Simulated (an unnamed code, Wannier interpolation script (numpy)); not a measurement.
## SnP: Hall response under strain

Aim: follow the Hall conductivities of SnP as the cell is strained.

Calculated with the unnamed code; PBE, plane waves, spinors with spin–orbit coupling; Wannier interpolation.

## 1. The structure

Symmetry: I4mm, No. 107, tetragonal system. The conventional cell has a = 3.831 Å, b = 3.831 Å, c = 5.963 Å, α = 90.00°, β = 90.00°, γ = 90.00°. Nearest to Sn lie 5 P at 2.55 to 2.74 Å. Nearest to P lie 5 Sn at 2.55 to 2.74 Å. Farther neighbours are not listed.

Coordinates:

```cif
data_structure
_symmetry_space_group_name_H-M 'P 1'
_symmetry_Int_Tables_number 1
_cell_length_a 4.0284
_cell_length_b 4.0284
_cell_length_c 4.0284
_cell_angle_alpha 123.216
_cell_angle_beta 123.216
_cell_angle_gamma 84.515
_cell_volume 43.76
loop_
_atom_site_label
_atom_site_type_symbol
_atom_site_fract_x
_atom_site_fract_y
_atom_site_fract_z
_atom_site_occupancy
Sn1 Sn 0.00000 0.00000 0.00000 1
P2 P 0.42800 0.42800 0.00000 1
```

The cell is taken from the Crystallography Open Database. 

## 2. The state with spin–orbit coupling, the unnamed code

A spin Hall current needs spin–orbit coupling here, so the states are spinors from the start. The run fixes the density and the energy scale for the windows of the Wannier step. A path through the zone is solved too, as a test for the model.

input.yaml reads:

```yaml
crystal:
  lattice:
    - [-1.9155, 1.9155, 2.9815]
    - [1.9155, -1.9155, 2.9815]
    - [1.9155, 1.9155, -2.9815]
  atoms:
    - { symbol: Sn, position: [0.0, 0.0, 0.0] }
    - { symbol: P, position: [0.428, 0.428, 0.0] }
kpoints:
  mp_grid: { grid: [8, 8, 8] }
  band_path:
    path:
      - [0.0, 0.0, 0.0]
      - [0.0, 0.0, 0.5]
      - [0.25, 0.25, 0.25]
      - [0.0, 0.5, 0.0]
      - [0.0, 0.0, 0.0]
      - [0.5, 0.5, -0.5]
    npoints: 15
scf:
  occupations: { method: fermi_dirac, width: 0.05 }
  n_extra_bands: 9
  max_iter: 120
hamiltonian:
  xc: pbe
magnetization:
  noncollinear: true
  spin_orbit: true
output:
  write_bands: true
  eigenvalues: true
checkpoint:
  write: ck
```

Run with:

```
dft run input.yaml --threads 2 --pin off --max-ram 5120MiB --backend cpu --events-out ev --progress --plain --runs-dir out
```

Numbers of over 12 decimals in the logs are rounded to 6 here.

Output:

```text
scf.n_extra_bands = 9 over 19 filled bands (N_el = 19.0): the run solves 28 bands
Engine: dft, aarch64-unknown-linux-gnu
Pseudopotentials: kind: paw_fr
Pseudopotential: Sn, paw_fr, valence charge 14, recommended cutoff 420 eV (normal), Sn.paw#standard-fr
Pseudopotential: P, paw_fr, valence charge 5, recommended cutoff 420 eV (normal), P.paw#standard-fr
Functional definition: PBE
[...]
k-point 0: bands = [... 15 lower, 8.4954, 8.6711, 8.6711, 8.9496, 8.9496, 14.1036, 14.1036, 14.6728, ... 5 higher]
  k-point 1: bands = [... 15 lower, 8.0861, 8.4378, 8.4842, 10.9056, 10.9248, 13.3295, 13.4785, 13.9263, ... 5 higher]
  k-point 2: bands = [... 15 lower, 7.1367, 7.3894, 7.4674, 9.7493, 9.8398, 12.8588, 12.8661, 14.1862, ... 5 higher]
  k-point 58: bands = [... 15 lower, 6.6723, 6.7905, 6.7905, 6.9220, 6.9220, 12.8461, 12.8461, 17.8163, ... 5 higher]
[key lines of the parts left out:]
SCF converged after 8 iterations
Magnetization: |M| = 0.0000 μB,  M = (+0.0000, +0.0000, +0.0000) μB
Free energy (F): -6782.039326 eV
Fermi energy:    10.199564 eV
```

The job ended after 12 s (2 threads of Arm Neoverse V2, shared host; peak memory 0.47 GiB).

Read from the output:

```yaml
fermi_energy: 10.20 eV
```

The run, held to time reversal, converged; its Fermi energy lies at 10.20 eV on this program's zero.

## 3. Wannier functions

Hall sums need up to millions of k-points, far too many to solve directly. Wannier functions carry the Hamiltonian from a coarse mesh to any point. States in the frozen window are kept exactly on the mesh, and the wide outer window gives the s and p orbitals states to project on.

Trial orbitals: Sn 5s, Sn 5p, P 3s and P 3p (16 spinor functions). The windows are counted from the Fermi energy of the run before: outer to 13.6 eV above it, frozen to 2.5 eV.

input.yaml, the sections that differ from step 2:

```yaml
kpoints:
  mp_grid: { grid: [8, 8, 8] }
checkpoint:
  read: ck
output:
  wannier:
    kmesh: [5, 5, 5]
    projections:
      - { species: Sn, l: s, shell: 5 }
      - { species: Sn, l: p, shell: 5 }
      - { species: P, l: s, shell: 3 }
      - { species: P, l: p, shell: 3 }
    seedname: w
    disentanglement: { window: [-3.3, 23.81], frozen_window: [-3.3, 12.69] }
# crystal, scf, hamiltonian, magnetization: as in step 2
```

Output:

```text
[...]
Crystal: 2 atoms, lattice volume = 43.758 Å³
Basis set: ecut = 420 eV, 869 PW (Γ)
Bands: 28, of which v1, the nominal top of the filled ones, is band 19 counted from 1 (18 counted from 0)
Symmetry: 8 space group operations + 8 with time reversal
[...]
k-points: 59 of 512 (time reversal used)
Projection manifold: j_resolved (fully-relativistic pseudo-atomic orbitals)
[...]
k-point 0: bands = [... 15 lower, 8.4954, 8.6711, 8.6711, 8.9496, 8.9496, 14.1036, 14.1036, 14.6728, ... 5 higher]
  k-point 1: bands = [... 15 lower, 8.0861, 8.4378, 8.4842, 10.9056, 10.9248, 13.3295, 13.4785, 13.9263, ... 5 higher]
  k-point 2: bands = [... 15 lower, 7.1367, 7.3894, 7.4674, 9.7493, 9.8398, 12.8588, 12.8661, 14.1862, ... 5 higher]
  k-point 58: bands = [... 15 lower, 6.6723, 6.7905, 6.7905, 6.9220, 6.9220, 12.8461, 12.8461, 17.8163, ... 5 higher]
[key lines of the parts left out:]
SCF converged after 3 iterations
Magnetization: |M| = 0.0000 μB,  M = (+0.0000, +0.0000, +0.0000) μB
Free energy (F): -6782.039326 eV
Fermi energy:    10.199564 eV
```

Elapsed: 13 s, on 2 threads; peak memory 0.49 GiB; 25 s of CPU time.

The run warns that some states missed the solver's threshold; the test on the path below shows whether that reached the model.

The run wrote the overlaps, projections and energies for the next step.

## 4. Berry-phase sums

The spin Berry curvature peaks sharply where spin–orbit coupling splits states near the Fermi energy, so the sum is repeated on finer meshes, and a temperature smooths the occupation step.

A script picks the subspace from the projections, lowers the spread by a short descent, and takes spin and orbital operators from the orthonormalised projections. Pairs of states closer than 0.02 eV are damped in the spin and orbital sums (the key broadening serves the optics alone). Meshes are rounded to multiples of the Wannier mesh, and the results are averaged over the point group, which imposes its zeros and equalities. The tops of the windows are set anew from the energies on the Wannier mesh. 

berry.in reads:

```
seed = w
model = projections
fermi_energy = 10.19956
temperature = 300
threads = 2
electrons = 9
meshes = 30 30 30  70 70 70  105 105 105
reduce_mesh = true
outer_window = -3.3 22.30
frozen_window = -3.3 13.20
subspace_iterations = 15
spread_steps = 150
start = atomic
broadening = 0.1
plane = -0.5 -0.5 -0.0  1 0 0  0 1 0
plane_points = 61
node_window = 0.2
node_mesh = 14
bands_file = bands.tsv
path = 0 0 0  -0 0 0.5  0.25 0.25 0.25  -0 0.5 0  0 0 0  0.5 0.5 -0.5
check_window = 1.5
```

Run with:

```
python berry.py berry.in
```

Output:

```text
Wannier interpolation of Berry-phase quantities

 bands 40, functions 16, k-points 125 (5 5 5), neighbours 10
 states in the outer window: 20 to 28; frozen: 10 to 14
 subspace: Omega_I = 26.6496 A^2 after 15 iterations; least singular value of the projections 1.45e-04; spread descent 58 steps; share on the trial orbitals 0.9728
 total spread 36.4045 A^2
   n      centre (A)                     spread (A^2)
   1    0.0000    0.0000    0.5689     2.1483
   2    0.0000    0.0000    0.5689     2.1483
   3    0.0000    0.0000   -0.8614     1.8497
   4    0.0000    0.0000   -0.8614     1.8497
   5    0.0001    0.0000    0.1859     3.6293
   6    0.0001    0.0000    0.1859     3.6292
[...]
sums are averaged over 16 operations of the point group (8 with time reversal)
 Fermi level of the model for 9 electrons at 300 K: 10.0923 eV (-107 meV from the typed one)

 bands on the path within 1.5 eV of the Fermi level: miss against the run's own, r.m.s. 71.0 meV, largest 399 meV (341 levels)
 model ready after 7 s

 anomalous Hall conductivity at the Fermi level (S/cm)
   mesh            T = 0: yz          zx          xy    |  T: yz          zx          xy       seconds   points summed
   30   30   30          0.0         0.0         0.0  |         0.0         0.0         0.0       4.8     27000
   70   70   70          0.0         0.0         0.0  |         0.0         0.0         0.0       5.6     30500
  105  105  105          0.0         0.0         0.0  |         0.0         0.0         0.0      16.7     90750
 mesh 30 30 30: spin Hall z:xy x:yz y:zx    -491.7      60.6      58.2; orbital    -917.5    -634.1    -452.1; Nernst   0.000   0.000   0.000
 mesh 70 70 70: spin Hall z:xy x:yz y:zx    -505.2      60.2      57.4; orbital    -920.0    -634.5    -451.9; Nernst   0.000   0.000   0.000
 mesh 105 105 105: spin Hall z:xy x:yz y:zx    -501.8      60.1      57.2; orbital    -920.3    -634.3    -451.9; Nernst   0.000   0.000   0.000
 largest part removed by the averaging on the shifted mesh 30 30 30 (noise of model and mesh): ahc 0, shc 41, ohc 3

 at the Fermi level, T = 300 K: states below 9.000, density of states 0.513 /eV a cell
[...]
plasma energies xx yy zz (eV):    8.705    8.705    3.313
[...]
spin Hall conductivity ((hbar/e) S/cm); rows current, columns field
   x         0.0        0.0        0.0
             0.0        0.0       60.1
             0.0      -57.2        0.0
   y         0.0        0.0      -60.1
             0.0        0.0        0.0
            57.2        0.0        0.0
   z         0.0     -501.8        0.0
           501.8        0.0        0.0
             0.0        0.0        0.0
 orbital (atom-centred) Hall conductivity ((hbar/e) S/cm); rows current, columns field
   x         0.0        0.0        0.0
             0.0        0.0     -634.3
             0.0      451.9        0.0
   y         0.0        0.0      634.3
             0.0        0.0        0.0
          -451.9        0.0        0.0
   z         0.0     -920.3        0.0
           920.3        0.0        0.0
             0.0        0.0        0.0
 Berry curvature dipole D_ab:   0.0000   0.0132   0.0000  -0.0132   0.0000   0.0000   0.0000   0.0000   0.0000

[...]
curvature map on 61 x 61 points: largest |Omega| x y z (A^2)        4.7        4.7        7.2

 touching points of neighbouring bands within 0.2 eV: 2 found (0 s; the search isn't exhaustive)
    k (fractional)              lower band  E-EF (eV)  Chern number
  -0.1189  -0.1189   0.1189        9       0.062 line or unresolved
   0.1659   0.1659  -0.1659        9      -0.146 line or unresolved

 done after 36 s
```

Elapsed: 36 s, on 2 threads; peak memory 0.21 GiB; 67 s of CPU time.

The model misses the run's bands near the Fermi energy by more than 50 meV r.m.s. or 400 meV, so its sums are not taken as properties.

Numbers from this step:

```yaml
least_singular_value_of_the_projections: 1.45e-4
miss_along_the_path_near_the_fermi_energy_r_m_s: 0.07104 eV
miss_along_the_path_near_the_fermi_energy_largest: 0.3991 eV
```

## 5. Self-consistent run, the unnamed code

The cell is changed (axial strain +0.040, counted from the unstrained cell), and the chain is run anew.

The cell differs from the one that the last finished run ended in (a 4.028 → 4.083 Å, b 4.028 → 4.083 Å, c 4.028 → 4.083 Å, α 123.2 → 125.2°, β 123.2 → 125.2°, γ 84.5 → 81.2°).

input.yaml, the sections that differ from step 3:

```yaml
crystal:
  lattice:
    - [-1.87830228, 1.87830228, 3.10076]
    - [1.87830228, -1.87830228, 3.10076]
    - [1.87830228, 1.87830228, -3.10076]
  atoms:
    - { symbol: Sn, position: [0.0, 0.0, 0.0] }
    - { symbol: P, position: [0.428, 0.428, 0.0] }
kpoints:
  mp_grid: { grid: [8, 8, 8] }
  band_path:
    path:
      - [0.0, 0.0, 0.0]
      - [0.0, 0.0, 0.5]
      - [0.25, 0.25, 0.25]
      - [0.0, 0.5, 0.0]
      - [0.0, 0.0, 0.0]
      - [0.5, 0.5, -0.5]
    npoints: 15
output:
  write_bands: true
  eigenvalues: true
checkpoint:
  write: ck
# scf, hamiltonian, magnetization: as in step 3
```

Run with:

```
dft run input.yaml --threads 2 --pin off --max-ram 5120MiB --backend cpu --events-out ev --progress --plain --runs-dir out
```

Output:

```text
[...]
Crystal: 2 atoms, lattice volume = 43.758 Å³
Basis set: ecut = 420 eV, 847 PW (Γ)
Bands: 28, of which v1, the nominal top of the filled ones, is band 19 counted from 1 (18 counted from 0)
Symmetry: 8 space group operations + 8 with time reversal
[...]
k-points: 59 of 512 (time reversal used)
Projection manifold: j_resolved (fully-relativistic pseudo-atomic orbitals)
[...]
k-point 0: bands = [... 15 lower, 8.3708, 8.5138, 8.5138, 9.1793, 9.1793, 13.2272, 13.2272, 14.9369, ... 5 higher]
  k-point 1: bands = [... 15 lower, 7.8680, 8.7084, 8.7569, 10.9638, 10.9761, 13.0817, 13.4084, 13.8850, ... 5 higher]
  k-point 2: bands = [... 15 lower, 6.8275, 7.6475, 7.7448, 10.0557, 10.1251, 12.9409, 12.9565, 13.6085, ... 5 higher]
  k-point 58: bands = [... 15 lower, 6.8925, 7.0816, 7.0816, 7.1478, 7.1478, 12.9973, 12.9973, 17.7215, ... 5 higher]
[key lines of the parts left out:]
SCF converged after 8 iterations
Magnetization: |M| = 0.0000 μB,  M = (+0.0000, +0.0000, +0.0000) μB
Free energy (F): -6782.019346 eV
Fermi energy:    10.290431 eV
```

Wall time 12 s (2 threads); peak memory 0.48 GiB; 24 s of CPU time.

Read from the output:

```
Fermi energy : 10.29 eV
```

The run, held to time reversal, converged; its Fermi energy lies at 10.29 eV on this program's zero.

## 6. Overlaps and projections

The Wannier step is made anew for this run.

Trial orbitals: Sn 5s, Sn 5p, P 3s and P 3p (16 spinor functions). The windows are counted from the Fermi energy of the run before: outer to 13.5 eV above it, frozen to 2.7 eV.

input.yaml, the sections that differ from step 5:

```yaml
kpoints:
  mp_grid: { grid: [8, 8, 8] }
checkpoint:
  read: ck
output:
  wannier:
    kmesh: [5, 5, 5]
    projections:
      - { species: Sn, l: s, shell: 5 }
      - { species: Sn, l: p, shell: 5 }
      - { species: P, l: s, shell: 3 }
      - { species: P, l: p, shell: 3 }
    seedname: w
    disentanglement:
      window: [-3.34, 23.79]
      frozen_window: [-3.34, 12.98]
      conv_tol: 1.0e-07
      mix: 1.0
    minimise: true
    conv_tol: 1.0e-05
    max_iter: 1500
    write_tb: true
# crystal, scf, hamiltonian, magnetization: as in step 5
```

Output:

```text
[...]
Crystal: 2 atoms, lattice volume = 43.758 Å³
Basis set: ecut = 420 eV, 847 PW (Γ)
Bands: 28, of which v1, the nominal top of the filled ones, is band 19 counted from 1 (18 counted from 0)
Symmetry: 8 space group operations + 8 with time reversal
[...]
k-points: 59 of 512 (time reversal used)
Projection manifold: j_resolved (fully-relativistic pseudo-atomic orbitals)
[...]
WARN: <dir> 64 periodic images of 56 elements of H(R) lie 4.88e-4 to 1.95e-3 Å beyond their element's nearest image, near the 9.77e-4 Å window within which an element is shared among its images; whether they share it moves the interpolated H(k) by 1.5e-2 eV (Frobenius norm, root mean square over the Brillouin zone); at the model's own mesh points H(k) does not change
[key lines of the parts left out:]
SCF converged after 3 iterations
Magnetization: |M| = 0.0000 μB,  M = (+0.0000, +0.0000, +0.0000) μB
Free energy (F): -6782.019346 eV
Fermi energy:    10.290431 eV
```

The job ended after 14 s (2 threads; peak memory 0.49 GiB; 27 s of CPU time).

This step gave:

```
gauge-invariant spread                         : 24.81 Å²
total spread                                   : 30.18 Å²
line searches of the spread                    : 31
subspace iterations                            : 29
mean miss of frozen states between mesh points : 0.02401 eV
```

The run warns that some states missed the solver's threshold; the test on the path below shows whether that reached the model.

## 7. Sums over the zone

The script again builds its own model from the overlaps and sums it.

berry.in reads:

```
seed = w
model = projections
fermi_energy = 10.29043
temperature = 300
threads = 2
electrons = 9
meshes = 35 35 35  70 70 70  105 105 105
reduce_mesh = true
outer_window = -3.34 22.99
frozen_window = -3.34 13.29
subspace_iterations = 15
spread_steps = 150
start = atomic
broadening = 0.1
plane = -0.0 -0.5 -0.5  0 1 0  0 0 1
plane_points = 61
node_window = 0.2
node_mesh = 14
bands_file = bands.tsv
path = 0 0 0  -0 0 0.5  0.25 0.25 0.25  0 0.5 -0  0 0 0  0.5 0.5 -0.5
check_window = 1.5
```

Run with:

```
python berry.py berry.in
```

Output:

```text
Wannier interpolation of Berry-phase quantities

 bands 40, functions 16, k-points 125 (5 5 5), neighbours 10
 states in the outer window: 22 to 28; frozen: 10 to 14
 subspace: Omega_I = 25.8966 A^2 after 15 iterations; least singular value of the projections 2.16e-04; spread descent 45 steps; share on the trial orbitals 0.9735
 total spread 35.3320 A^2
   n      centre (A)                     spread (A^2)
   1    0.0000    0.0000    0.5744     2.1349
   2    0.0000    0.0000    0.5744     2.1349
   3    0.0000    0.0000   -0.8920     1.8605
   4    0.0000    0.0000   -0.8920     1.8605
   5    0.0000    0.0000    0.1729     3.4617
   6    0.0000    0.0000    0.1729     3.4617
[...]
sums are averaged over 16 operations of the point group (8 with time reversal)
 Fermi level of the model for 9 electrons at 300 K: 10.2294 eV (-61 meV from the typed one)

 bands on the path within 1.5 eV of the Fermi level: miss against the run's own, r.m.s. 100.5 meV, largest 542 meV (330 levels)
 model ready after 7 s

 anomalous Hall conductivity at the Fermi level (S/cm)
   mesh            T = 0: yz          zx          xy    |  T: yz          zx          xy       seconds   points summed
   35   35   35          0.0         0.0         0.0  |         0.0         0.0         0.0       7.6     42875
   70   70   70          0.0         0.0         0.0  |         0.0         0.0         0.0       5.4     30500
  105  105  105          0.0         0.0         0.0  |         0.0         0.0         0.0      16.5     90750
 mesh 35 35 35: spin Hall z:xy x:yz y:zx    -447.5     115.4      71.2; orbital    -822.2    -661.2    -287.0; Nernst   0.000   0.000   0.000
 mesh 70 70 70: spin Hall z:xy x:yz y:zx    -431.9     112.9      70.1; orbital    -821.5    -662.0    -287.1; Nernst   0.000   0.000   0.000
 mesh 105 105 105: spin Hall z:xy x:yz y:zx    -431.1     113.3      70.8; orbital    -820.8    -661.5    -286.9; Nernst   0.000   0.000   0.000
 largest part removed by the averaging on the shifted mesh 35 35 35 (noise of model and mesh): ahc 1, shc 20, ohc 1

 at the Fermi level, T = 300 K: states below 9.000, density of states 0.484 /eV a cell
[...]
plasma energies xx yy zz (eV):    8.834    8.834    2.501
[...]
spin Hall conductivity ((hbar/e) S/cm); rows current, columns field
   x         0.0        0.0        0.0
             0.0        0.0      113.3
             0.0      -70.8        0.0
   y         0.0        0.0     -113.3
             0.0        0.0        0.0
            70.8        0.0        0.0
   z         0.0     -431.1        0.0
           431.1        0.0        0.0
             0.0        0.0        0.0
 orbital (atom-centred) Hall conductivity ((hbar/e) S/cm); rows current, columns field
   x         0.0        0.0        0.0
             0.0        0.0     -661.5
             0.0      286.9        0.0
   y         0.0        0.0      661.5
             0.0        0.0        0.0
          -286.9        0.0        0.0
   z         0.0     -820.8        0.0
           820.8        0.0        0.0
             0.0        0.0        0.0
 Berry curvature dipole D_ab:   0.0000  -0.0523   0.0000   0.0523   0.0000   0.0000   0.0000   0.0000   0.0000

[...]
curvature map on 61 x 61 points: largest |Omega| x y z (A^2)        7.0        7.0        5.5

 touching points of neighbouring bands within 0.2 eV: 0 found (0 s; the search isn't exhaustive)
    k (fractional)              lower band  E-EF (eV)  Chern number

 done after 38 s
```

It took 38 s on 2 threads; peak memory 0.21 GiB.

The model misses the run's bands near the Fermi energy by more than 50 meV r.m.s. or 400 meV, so its sums are not taken as properties.

Read from the output:

| Quantity | Value |
| --- | --- |
| least singular value of the projections | 2.16e-4 |
| miss along the path near the Fermi energy, r.m.s. | 0.1005 eV |
| miss along the path near the Fermi energy, largest | 0.5424 eV |

(Part 1 of 2 ends here.)

[Logs and program files are shortened in this print: banners, set-up blocks, solver, clock and traceback lines can be left out without a mark of their own.]

[Logs are printed without paths, hosts, clocks, repeated set-up lines and the standing remarks that a program may print on its own settings, such as how far it seeks lower states.]

[Hosts, paths, dates, database ids (printed as entryN), source tags and the programs' standing remarks are cut or masked in the printed files.]

[Where a cell is said to come from a database of computed structures, the database is the Materials Project.]

[Lattice constants of own cells that a recipe calls measured were typed without a cited source.]
